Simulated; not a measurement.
**The vacancy V_Si in Si3N4 (P6_3/m) at charge −3**

Aim: the structure, spin and electronic states of V_Si in Si3N4 (P6_3/m) with charge −3. The model is a cell of 126 host atoms with 1 Si taken out.

Calculated with an electronic-structure code; plane-wave PAW DFT, PBEsol and r2SCAN; relaxation and single points of a defect supercell at fixed charge in a uniform background.

Report form: the programs' logs are mostly left out.

## (1) Set-up

The cell holds 125 atoms: 53 Si and 72 N. Its edges and angles: a = 13.206 Å, b = 13.206 Å, c = 8.731 Å, α = 90.0°, β = 90.0°, γ = 120.0°. It derives from Si3N4 (space group P6_3/m). Nearest the centre at fractional (0.353, 0.473, 0.583): N61 at 1.73 Å, N112 at 1.74 Å, N70 at 1.74 Å, N66 at 1.74 Å, Si85 at 2.91 Å, Si2 at 2.91 Å, Si55 at 3.00 Å, Si51 at 3.00 Å. The cell carries charge −3.

Screening for the image-charge correction: ε∞ = (4.29, 4.29, 4.37), ε0 = (8.29, 8.29, 8.25), from a response run on this crystal (DFPT, PBEsol) at that run's own cell.

The cell's shortest repeat is 8.7 Å.

The total moment is held at 1 μB.

## (2) Relaxing the atoms, PBEsol

Each atom starts 0.05 Å or so off its site in a random direction: a symmetric start keeps its symmetry, and would miss off-centre moves and Jahn–Teller distortions. Forces are taken at one point at (¼, ¼, ¼). The cell holds 3 electrons more than the neutral one, with a uniform background that keeps it neutral on the whole. The electron count is odd, so at least one spin is unpaired; this run locks the moment at 1 μB.

File qm3_M1.relax/input.yaml:

```yaml
crystal:
  lattice:
    - [11.43668588, 6.60297367, 0.0]
    - [-11.43668588, 6.60297367, 0.0]
    - [0.0, 0.0, 8.73076733]
  atoms:
    - { symbol: Si, position: [0.01950046, 0.80655545, 0.25] }
    - { symbol: Si, position: [0.3528338, 0.47322211, 0.25] }
    - { symbol: Si, position: [0.68616713, 0.13988878, 0.25] }
    - { symbol: Si, position: [0.21294502, 0.01950046, 0.08333333] }
    - { symbol: Si, position: [0.54627835, 0.68616713, 0.08333333] }
    - { symbol: Si, position: [0.87961168, 0.3528338, 0.08333333] }
    - { symbol: Si, position: [0.13988878, 0.45372165, 0.08333333] }
    - { symbol: Si, position: [0.47322211, 0.12038832, 0.08333333] }
    - { symbol: Si, position: [0.80655545, 0.78705498, 0.08333333] }
    - { symbol: Si, position: [0.19344455, 0.21294502, 0.25] }
    - { symbol: Si, position: [0.52677789, 0.87961168, 0.25] }
    - { symbol: Si, position: [0.86011122, 0.54627835, 0.25] }
    - { symbol: Si, position: [0.12038832, 0.6471662, 0.25] }
    - { symbol: Si, position: [0.45372165, 0.31383287, 0.25] }
    - { symbol: Si, position: [0.78705498, 0.98049954, 0.25] }
    - { symbol: Si, position: [0.31383287, 0.86011122, 0.08333333] }
    - { symbol: Si, position: [0.6471662, 0.52677789, 0.08333333] }
    - { symbol: Si, position: [0.98049954, 0.19344455, 0.08333333] }
    - { symbol: "N", position: [0.0, 0.66666667, 0.25] }
    - { symbol: "N", position: [0.33333333, 0.33333333, 0.25] }
    - { symbol: "N", position: [0.66666667, 0.0, 0.25] }
    - { symbol: "N", position: [0.0, 0.33333333, 0.08333333] }
    - { symbol: "N", position: [0.33333333, 0.0, 0.08333333] }
    - { symbol: "N", position: [0.66666667, 0.66666667, 0.08333333] }
    - { symbol: "N", position: [0.21345843, 0.45653274, 0.25] }
    - { symbol: "N", position: [0.54679176, 0.12319941, 0.25] }
    - { symbol: "N", position: [0.8801251, 0.78986608, 0.25] }
    - { symbol: "N", position: [0.09025902, 0.8801251, 0.08333333] }
    - { symbol: "N", position: [0.42359235, 0.54679176, 0.08333333] }
    - { symbol: "N", position: [0.75692569, 0.21345843, 0.08333333] }
    - { symbol: "N", position: [0.12319941, 0.57640765, 0.08333333] }
    - { symbol: "N", position: [0.45653274, 0.24307431, 0.08333333] }
    - { symbol: "N", position: [0.78986608, 0.90974098, 0.08333333] }
    - { symbol: "N", position: [0.21013392, 0.09025902, 0.25] }
    - { symbol: "N", position: [0.54346726, 0.75692569, 0.25] }
    - { symbol: "N", position: [0.87680059, 0.42359235, 0.25] }
    - { symbol: "N", position: [0.1198749, 0.21013392, 0.08333333] }
    - { symbol: "N", position: [0.45320824, 0.87680059, 0.08333333] }
    - { symbol: "N", position: [0.78654157, 0.54346726, 0.08333333] }
    - { symbol: "N", position: [0.24307431, 0.78654157, 0.25] }
    - { symbol: "N", position: [0.57640765, 0.45320824, 0.25] }
    - { symbol: "N", position: [0.90974098, 0.1198749, 0.25] }
    - { symbol: Si, position: [0.01950046, 0.80655545, 0.58333333] }
    - { symbol: Si, position: [0.68616713, 0.13988878, 0.58333333] }
    - { symbol: Si, position: [0.21294502, 0.01950046, 0.41666667] }
    - { symbol: Si, position: [0.54627835, 0.68616713, 0.41666667] }
    - { symbol: Si, position: [0.87961168, 0.3528338, 0.41666667] }
    - { symbol: Si, position: [0.13988878, 0.45372165, 0.41666667] }
    - { symbol: Si, position: [0.47322211, 0.12038832, 0.41666667] }
    - { symbol: Si, position: [0.80655545, 0.78705498, 0.41666667] }
    - { symbol: Si, position: [0.19344455, 0.21294502, 0.58333333] }
    - { symbol: Si, position: [0.52677789, 0.87961168, 0.58333333] }
    - { symbol: Si, position: [0.86011122, 0.54627835, 0.58333333] }
    - { symbol: Si, position: [0.12038832, 0.6471662, 0.58333333] }
    - { symbol: Si, position: [0.45372165, 0.31383287, 0.58333333] }
    - { symbol: Si, position: [0.78705498, 0.98049954, 0.58333333] }
    - { symbol: Si, position: [0.31383287, 0.86011122, 0.41666667] }
    - { symbol: Si, position: [0.6471662, 0.52677789, 0.41666667] }
    - { symbol: Si, position: [0.98049954, 0.19344455, 0.41666667] }
    - { symbol: "N", position: [0.0, 0.66666667, 0.58333333] }
    - { symbol: "N", position: [0.33333333, 0.33333333, 0.58333333] }
    - { symbol: "N", position: [0.66666667, 0.0, 0.58333333] }
    - { symbol: "N", position: [0.0, 0.33333333, 0.41666667] }
    - { symbol: "N", position: [0.33333333, 0.0, 0.41666667] }
    - { symbol: "N", position: [0.66666667, 0.66666667, 0.41666667] }
    - { symbol: "N", position: [0.21345843, 0.45653274, 0.58333333] }
    - { symbol: "N", position: [0.54679176, 0.12319941, 0.58333333] }
    - { symbol: "N", position: [0.8801251, 0.78986608, 0.58333333] }
    - { symbol: "N", position: [0.09025902, 0.8801251, 0.41666667] }
    - { symbol: "N", position: [0.42359235, 0.54679176, 0.41666667] }
    - { symbol: "N", position: [0.75692569, 0.21345843, 0.41666667] }
    - { symbol: "N", position: [0.12319941, 0.57640765, 0.41666667] }
    - { symbol: "N", position: [0.45653274, 0.24307431, 0.41666667] }
    - { symbol: "N", position: [0.78986608, 0.90974098, 0.41666667] }
    - { symbol: "N", position: [0.21013392, 0.09025902, 0.58333333] }
    - { symbol: "N", position: [0.54346726, 0.75692569, 0.58333333] }
    - { symbol: "N", position: [0.87680059, 0.42359235, 0.58333333] }
    - { symbol: "N", position: [0.1198749, 0.21013392, 0.41666667] }
    - { symbol: "N", position: [0.45320824, 0.87680059, 0.41666667] }
    - { symbol: "N", position: [0.78654157, 0.54346726, 0.41666667] }
    - { symbol: "N", position: [0.24307431, 0.78654157, 0.58333333] }
    - { symbol: "N", position: [0.57640765, 0.45320824, 0.58333333] }
    - { symbol: "N", position: [0.90974098, 0.1198749, 0.58333333] }
    - { symbol: Si, position: [0.01950046, 0.80655545, 0.91666667] }
    - { symbol: Si, position: [0.3528338, 0.47322211, 0.91666667] }
    - { symbol: Si, position: [0.68616713, 0.13988878, 0.91666667] }
    - { symbol: Si, position: [0.21294502, 0.01950046, 0.75] }
    - { symbol: Si, position: [0.54627835, 0.68616713, 0.75] }
    - { symbol: Si, position: [0.87961168, 0.3528338, 0.75] }
    - { symbol: Si, position: [0.13988878, 0.45372165, 0.75] }
    - { symbol: Si, position: [0.47322211, 0.12038832, 0.75] }
    - { symbol: Si, position: [0.80655545, 0.78705498, 0.75] }
    - { symbol: Si, position: [0.19344455, 0.21294502, 0.91666667] }
    - { symbol: Si, position: [0.52677789, 0.87961168, 0.91666667] }
    - { symbol: Si, position: [0.86011122, 0.54627835, 0.91666667] }
    - { symbol: Si, position: [0.12038832, 0.6471662, 0.91666667] }
    - { symbol: Si, position: [0.45372165, 0.31383287, 0.91666667] }
    - { symbol: Si, position: [0.78705498, 0.98049954, 0.91666667] }
    - { symbol: Si, position: [0.31383287, 0.86011122, 0.75] }
    - { symbol: Si, position: [0.6471662, 0.52677789, 0.75] }
    - { symbol: Si, position: [0.98049954, 0.19344455, 0.75] }
    - { symbol: "N", position: [0.0, 0.66666667, 0.91666667] }
    - { symbol: "N", position: [0.33333333, 0.33333333, 0.91666667] }
    - { symbol: "N", position: [0.66666667, 0.0, 0.91666667] }
    - { symbol: "N", position: [0.0, 0.33333333, 0.75] }
    - { symbol: "N", position: [0.33333333, 0.0, 0.75] }
    - { symbol: "N", position: [0.66666667, 0.66666667, 0.75] }
    - { symbol: "N", position: [0.21345843, 0.45653274, 0.91666667] }
    - { symbol: "N", position: [0.54679176, 0.12319941, 0.91666667] }
    - { symbol: "N", position: [0.8801251, 0.78986608, 0.91666667] }
    - { symbol: "N", position: [0.09025902, 0.8801251, 0.75] }
    - { symbol: "N", position: [0.42359235, 0.54679176, 0.75] }
    - { symbol: "N", position: [0.75692569, 0.21345843, 0.75] }
    - { symbol: "N", position: [0.12319941, 0.57640765, 0.75] }
    - { symbol: "N", position: [0.45653274, 0.24307431, 0.75] }
    - { symbol: "N", position: [0.78986608, 0.90974098, 0.75] }
    - { symbol: "N", position: [0.21013392, 0.09025902, 0.91666667] }
    - { symbol: "N", position: [0.54346726, 0.75692569, 0.91666667] }
    - { symbol: "N", position: [0.87680059, 0.42359235, 0.91666667] }
    - { symbol: "N", position: [0.1198749, 0.21013392, 0.75] }
    - { symbol: "N", position: [0.45320824, 0.87680059, 0.75] }
    - { symbol: "N", position: [0.78654157, 0.54346726, 0.75] }
    - { symbol: "N", position: [0.24307431, 0.78654157, 0.91666667] }
    - { symbol: "N", position: [0.57640765, 0.45320824, 0.91666667] }
    - { symbol: "N", position: [0.90974098, 0.1198749, 0.91666667] }
  host:
    repeats: [1, 1, 3]
    atoms:
      - { symbol: Si, position: [0.01950046, 0.80655545, 0.75] }
      - { symbol: Si, position: [0.3528338, 0.47322211, 0.75] }
      # ... 40 more atoms of the perfect host
total_charge: -3
basis:
  ecutwfc: 420
  xc_grid: 2
hamiltonian:
  xc: pbesol
  pseudopotentials: { kind: paw, paw: { folder: soft_1 }, xc_functional: pbe }
kpoints:
  mp_grid: { grid: [1, 1, 1], shift: [0.25, 0.25, 0.25] }
magnetization:
  spin_polarized: true
  initial_magnetization: 1
  spin_locking: { lock_magnetization: hard }
scf:
  occupations: { method: fixed }
  max_iter: 100
output:
  forces: true
  charged_corrections:
    epsilon: [4.29, 4.29, 4.37]
    static_epsilon: [8.29, 8.29, 8.25]
    defect_position: [0.352834, 0.473222, 0.583333]
relax:
  f_tol: 0.02
  max_steps: 80
  random_displacement: { amplitude: 0.05, seed: 8735 }
checkpoint:
  write: "../qm3_M1.relax.run"
  compress: false
  write_wavefunctions: true
  write_every: 100000
```

On the command line:

```sh
$ dft run input.yaml --threads 4 --pin off --max-ram 15073MiB --backend cpu --events-out ev --progress --plain --runs-dir out
```

Run time: 10 min. Hardware: 4 threads of Arm Neoverse V2, shared host; peak memory 5.5 GiB; 40 min of CPU time.

The steps of the relaxation:

```tsv
step	energy less that of the first step (eV)	largest force component (eV/Å)
1	0.0000	6.0011
2	-4.3932	3.6962
3	-6.5540	0.4503
4	-6.4848	1.5511
5	-6.6417	0.0901
6	-6.6450	0.0753
7	-6.6454	0.0272
8	-6.6457	0.0119
```

Relaxation step 4 was tried and not accepted.

The atoms that moved most (Å, from the sites as typed, ahead of the random displacement, the mean shift of all atoms taken out):

```tsv
atom	dx	dy	dz	length
N70	0.152	0.083	-0.129	0.216
N112	0.150	0.082	0.128	0.213
N61	0.078	-0.057	0.000	0.096
N66	-0.035	-0.073	0.000	0.081
N75	-0.026	-0.076	0.000	0.081
N82	0.070	0.023	0.000	0.073
Si90	0.029	0.011	-0.053	0.061
Si48	0.029	0.011	0.053	0.061
```

The largest force component ends at 0.0119 eV/Å, within the tolerance of 0.02 eV/Å. The energy fell by 6.65 eV, counted from the randomly displaced start.

The atoms nearest to the centre after the run:

```tsv
atom	distance (Å)
N66	1.816
N61	1.829
N112	1.892
N70	1.897
Si85	2.850
Si2	2.854
Si51	2.944
Si55	2.949
```

## (3) Single point on the relaxed structure

The relaxed structure is kept and the sampling changed to a 2×2×2 shifted mesh. This run also reports how far each state near the gap is spread, and the spin density at the nuclei.

The sampling is now a 2×2×2 shifted mesh.

File qm3_M1.point/input.yaml:

```yaml
crystal:
  checkpoint: "../qm3_M1.relax.run"
  host: checkpoint
total_charge: -3
basis:
  ecutwfc: 420
  xc_grid: 2
hamiltonian:
  xc: pbesol
  pseudopotentials: { kind: paw, paw: { folder: soft_1 }, xc_functional: pbe }
kpoints:
  mp_grid: { grid: [2, 2, 2], shift: [0.5, 0.5, 0.5] }
magnetization:
  spin_polarized: true
  initial_magnetization: 1
  spin_locking: { lock_magnetization: hard }
scf:
  occupations: { method: fermi_dirac, width: 0.01 }
  max_iter: 100
output:
  forces: true
  eigenvalues: true
  charged_corrections:
    epsilon: [4.29, 4.29, 4.37]
    static_epsilon: [8.29, 8.29, 8.25]
    defect_position: [0.352834, 0.473222, 0.583333]
  eigenstates: { localisation: true }
  populations: true
  efg: {}
checkpoint:
  read: "../qm3_M1.relax.run"
  write: "../qm3_M1.point.run"
  compress: false
  write_wavefunctions: false
  write_every: 100000
```

It took 8.3 min on 4 threads; peak memory 9.8 GiB.

Under PBEsol at a 2×2×2 shifted mesh the largest force component on this structure is 0.02 eV/Å.

From eigenstates.tsv, first k-point; energies on the run's zero. The participation number counts the atoms that a state is spread over, of 125; bands count from 0.

```tsv
spin	band	energy (eV)	occupation	participation	largest share on	share
down	281	7.960	1.00	10.3	N70	0.18
down	282	7.997	1.00	9.7	N66	0.25
down	283	8.159	1.00	7.2	N70	0.27
down	284	8.307	1.00	9.4	N61	0.20
down	285	8.555	1.00	6.9	N66	0.31
down	286	8.600	1.00	5.2	N61	0.41
down	287	8.751	0.00	7.2	N61	0.26
down	288	12.357	0.00	86.5	Si3	0.02
down	289	12.468	0.00	82.2	Si99	0.03
down	290	12.500	0.00	102.3	Si13	0.02
down	291	12.601	0.00	65.1	Si92	0.03
up	282	7.883	1.00	15.4	N112	0.15
up	283	8.023	1.00	6.7	N70	0.27
up	284	8.090	1.00	11.1	N70	0.19
up	285	8.265	1.00	5.3	N61	0.39
up	286	8.346	1.00	6.8	N61	0.33
up	287	8.446	1.00	6.8	N66	0.31
up	288	12.355	0.00	86.6	Si3	0.02
up	289	12.466	0.00	82.4	Si99	0.03
up	290	12.497	0.00	102.8	Si13	0.02
up	291	12.601	0.00	65.1	Si92	0.03
up	292	12.676	0.00	74.8	Si86	0.03
```

Under PBEsol at the first k-point of a 2×2×2 shifted mesh, the highest filled state is spin down, spread over 5 of 125 atoms, and the lowest empty one, 0.15 eV above it, is spin down, spread over 7 of 125 atoms.

Löwdin populations of the atoms near the centre, and their excess over far atoms of the same element, which can also hold differences between inequivalent host sites (the log counts sites from 0):

```tsv
atom	distance from the centre (Å)	electrons	excess
N66	1.82	5.877	-0.038
N61	1.83	5.806	-0.110
N112	1.89	5.858	-0.057
N70	1.90	5.859	-0.057
Si85	2.85	2.674	0.014
Si2	2.85	2.674	0.014
Si51	2.94	2.685	0.024
Si55	2.95	2.677	0.017
```

The largest moments in the atoms' spheres: N61 0.20, N112 0.13, N70 0.13, N66 0.05, N29 0.03, N75 0.02 μB.

Isotropic hyperfine couplings from the contact spin densities (Fermi contact term with core polarisation, no dipolar part), the largest:

```tsv
atom	isotope	distance from the centre (Å)	contact spin density (e/Å³)	A (MHz)
N61	14N	1.83	0.683	32.7
N112	14N	1.89	0.349	16.7
N70	14N	1.90	0.346	16.6
Si85	29Si	2.85	-0.0904	11.9
Si2	29Si	2.85	-0.0902	11.9
Si51	29Si	2.94	-0.0647	8.5
Si55	29Si	2.95	-0.0483	6.4
Si90	29Si	3.01	-0.0298	3.9
Si48	29Si	3.01	-0.0297	3.9
Si46	29Si	3.02	-0.0259	3.4
```

## (4) Single point on the relaxed structure, r2SCAN

r2SCAN on the same structure is run to see how far the result rests on the functional, though not on the errors that semilocal functionals share; the sampling changes too, to one point at (¼, ¼, ¼), so differences hold both changes.

The sampling is now one point at (¼, ¼, ¼).

File qm3_M1.r2scan/input.yaml:

```yaml
crystal:
  checkpoint: "../qm3_M1.relax.run"
  host: checkpoint
total_charge: -3
basis:
  ecutwfc: 500
  xc_grid: 2
hamiltonian:
  xc: r2scan
  pseudopotentials: { kind: paw, paw: { folder: soft_1 } }
kpoints:
  mp_grid: { grid: [1, 1, 1], shift: [0.25, 0.25, 0.25] }
magnetization:
  spin_polarized: true
  initial_magnetization: 1
  spin_locking: { lock_magnetization: hard }
scf:
  occupations: { method: fermi_dirac, width: 0.01 }
  max_iter: 100
output:
  forces: true
  eigenvalues: true
  charged_corrections:
    epsilon: [4.29, 4.29, 4.37]
    static_epsilon: [8.29, 8.29, 8.25]
    defect_position: [0.352834, 0.473222, 0.583333]
checkpoint:
  write: "../qm3_M1.r2scan.run"
  compress: false
  write_wavefunctions: false
  write_every: 100000
```

Elapsed: 4.1 min, on 4 threads; peak memory 6.7 GiB; 16 min of CPU time.

Under r2SCAN at one point at (¼, ¼, ¼) the largest force component on this structure is 0.33 eV/Å, so it isn't at rest in these settings. Filled and empty levels lie 0.21 eV apart, against 0.15 eV under PBEsol at the same k-points.

The largest moments in the atoms' spheres: N61 0.24, N112 0.13, N70 0.13, N66 0.06, N75 0.03, N29 0.02 μB.

From the caveats of place-levels on the PBEsol run of this state at a 2×2×2 shifted mesh, each cut to its opening words:

- charge −3 (1 μB): it parts from the run at its places by a charge that spreads by about 1.7 Å along one vector (1.5 Å or more is wide), by the spins about the atoms, where the [...]
- charge −3 (1 μB): the far atoms show a dipole or second moment of the defect's charge, for which the correction takes or leaves out 0.054 eV: further moments aren't read, and [...]

## (5) Summary of results

| Item | Value |
| --- | --- |
| charge | −3 |
| total moment | 1.00 μB, locked in the input |
| energy gained in the first finished relaxation of this state as set up | 6.65 eV, from the randomly displaced start |
| largest displacement from the ideal sites (PBEsol) | 0.22 Å |
| atoms nearest to the centre (PBEsol) | N 1.82, N 1.83, N 1.89, N 1.90, Si 2.85, Si 2.85 Å |
| correction by place-levels, image charge and alignment (PBEsol) | 2.30 eV |
| highest filled state at the first k-point | spin down, spread over 5 of 125 atoms |
| lowest empty state at the first k-point | 0.15 eV above it, spin down, spread over 7 of 125 atoms |
| largest moment in an atom's sphere | 0.20 μB on N61 |
| largest contact hyperfine coupling | 33 MHz (14N, N61) |
| largest moment in an atom's sphere | 0.24 μB on N61 |

At charge −3 the cell relaxes by 6.65 eV from its start (a figure that depends in part on that start) in its first finished relaxation; after the last one (PBEsol) atoms stand up to 0.22 Å from the ideal sites; at the first k-point the highest filled state is spread over 5 of 125 atoms and the lowest empty one lies 0.15 eV above it. place-levels (PBEsol) holds charge −3 at 1 μB, and puts (−2/−3) at 1.55 eV and (−3/−4) at 2.33 eV above the valence top, with a gap of 4.19 eV. The energy fell by 6.646 eV from the randomly displaced start; against the sites as typed, N70 ends farthest off, by 0.22 Å, once the mean shift is taken out. Against a neutral run at the same places, place-levels reads the difference in charge as wide (1.71 Å where it is widest against the cell, wide from 1.51 Å); the carrier so read can be that of either run. Limits: the images are only 8.7 Å apart; PBEsol makes the gap too small and tends to spread out bound carriers.

[Logs are printed without paths, hosts, clocks, repeated set-up lines and the standing remarks that a program may print on its own settings, such as how far it seeks lower states.]

[Hosts, paths, dates, database ids (printed as entryN), source tags and the programs' standing remarks are cut or masked in the printed files.]

[A defect's name tells the site on which it was built; relaxed atoms can leave that site.]

[For some hosts the program warned that the k-mesh of the response run may be too coarse for force constants and the static dielectric constant; such warnings are not shown here.]
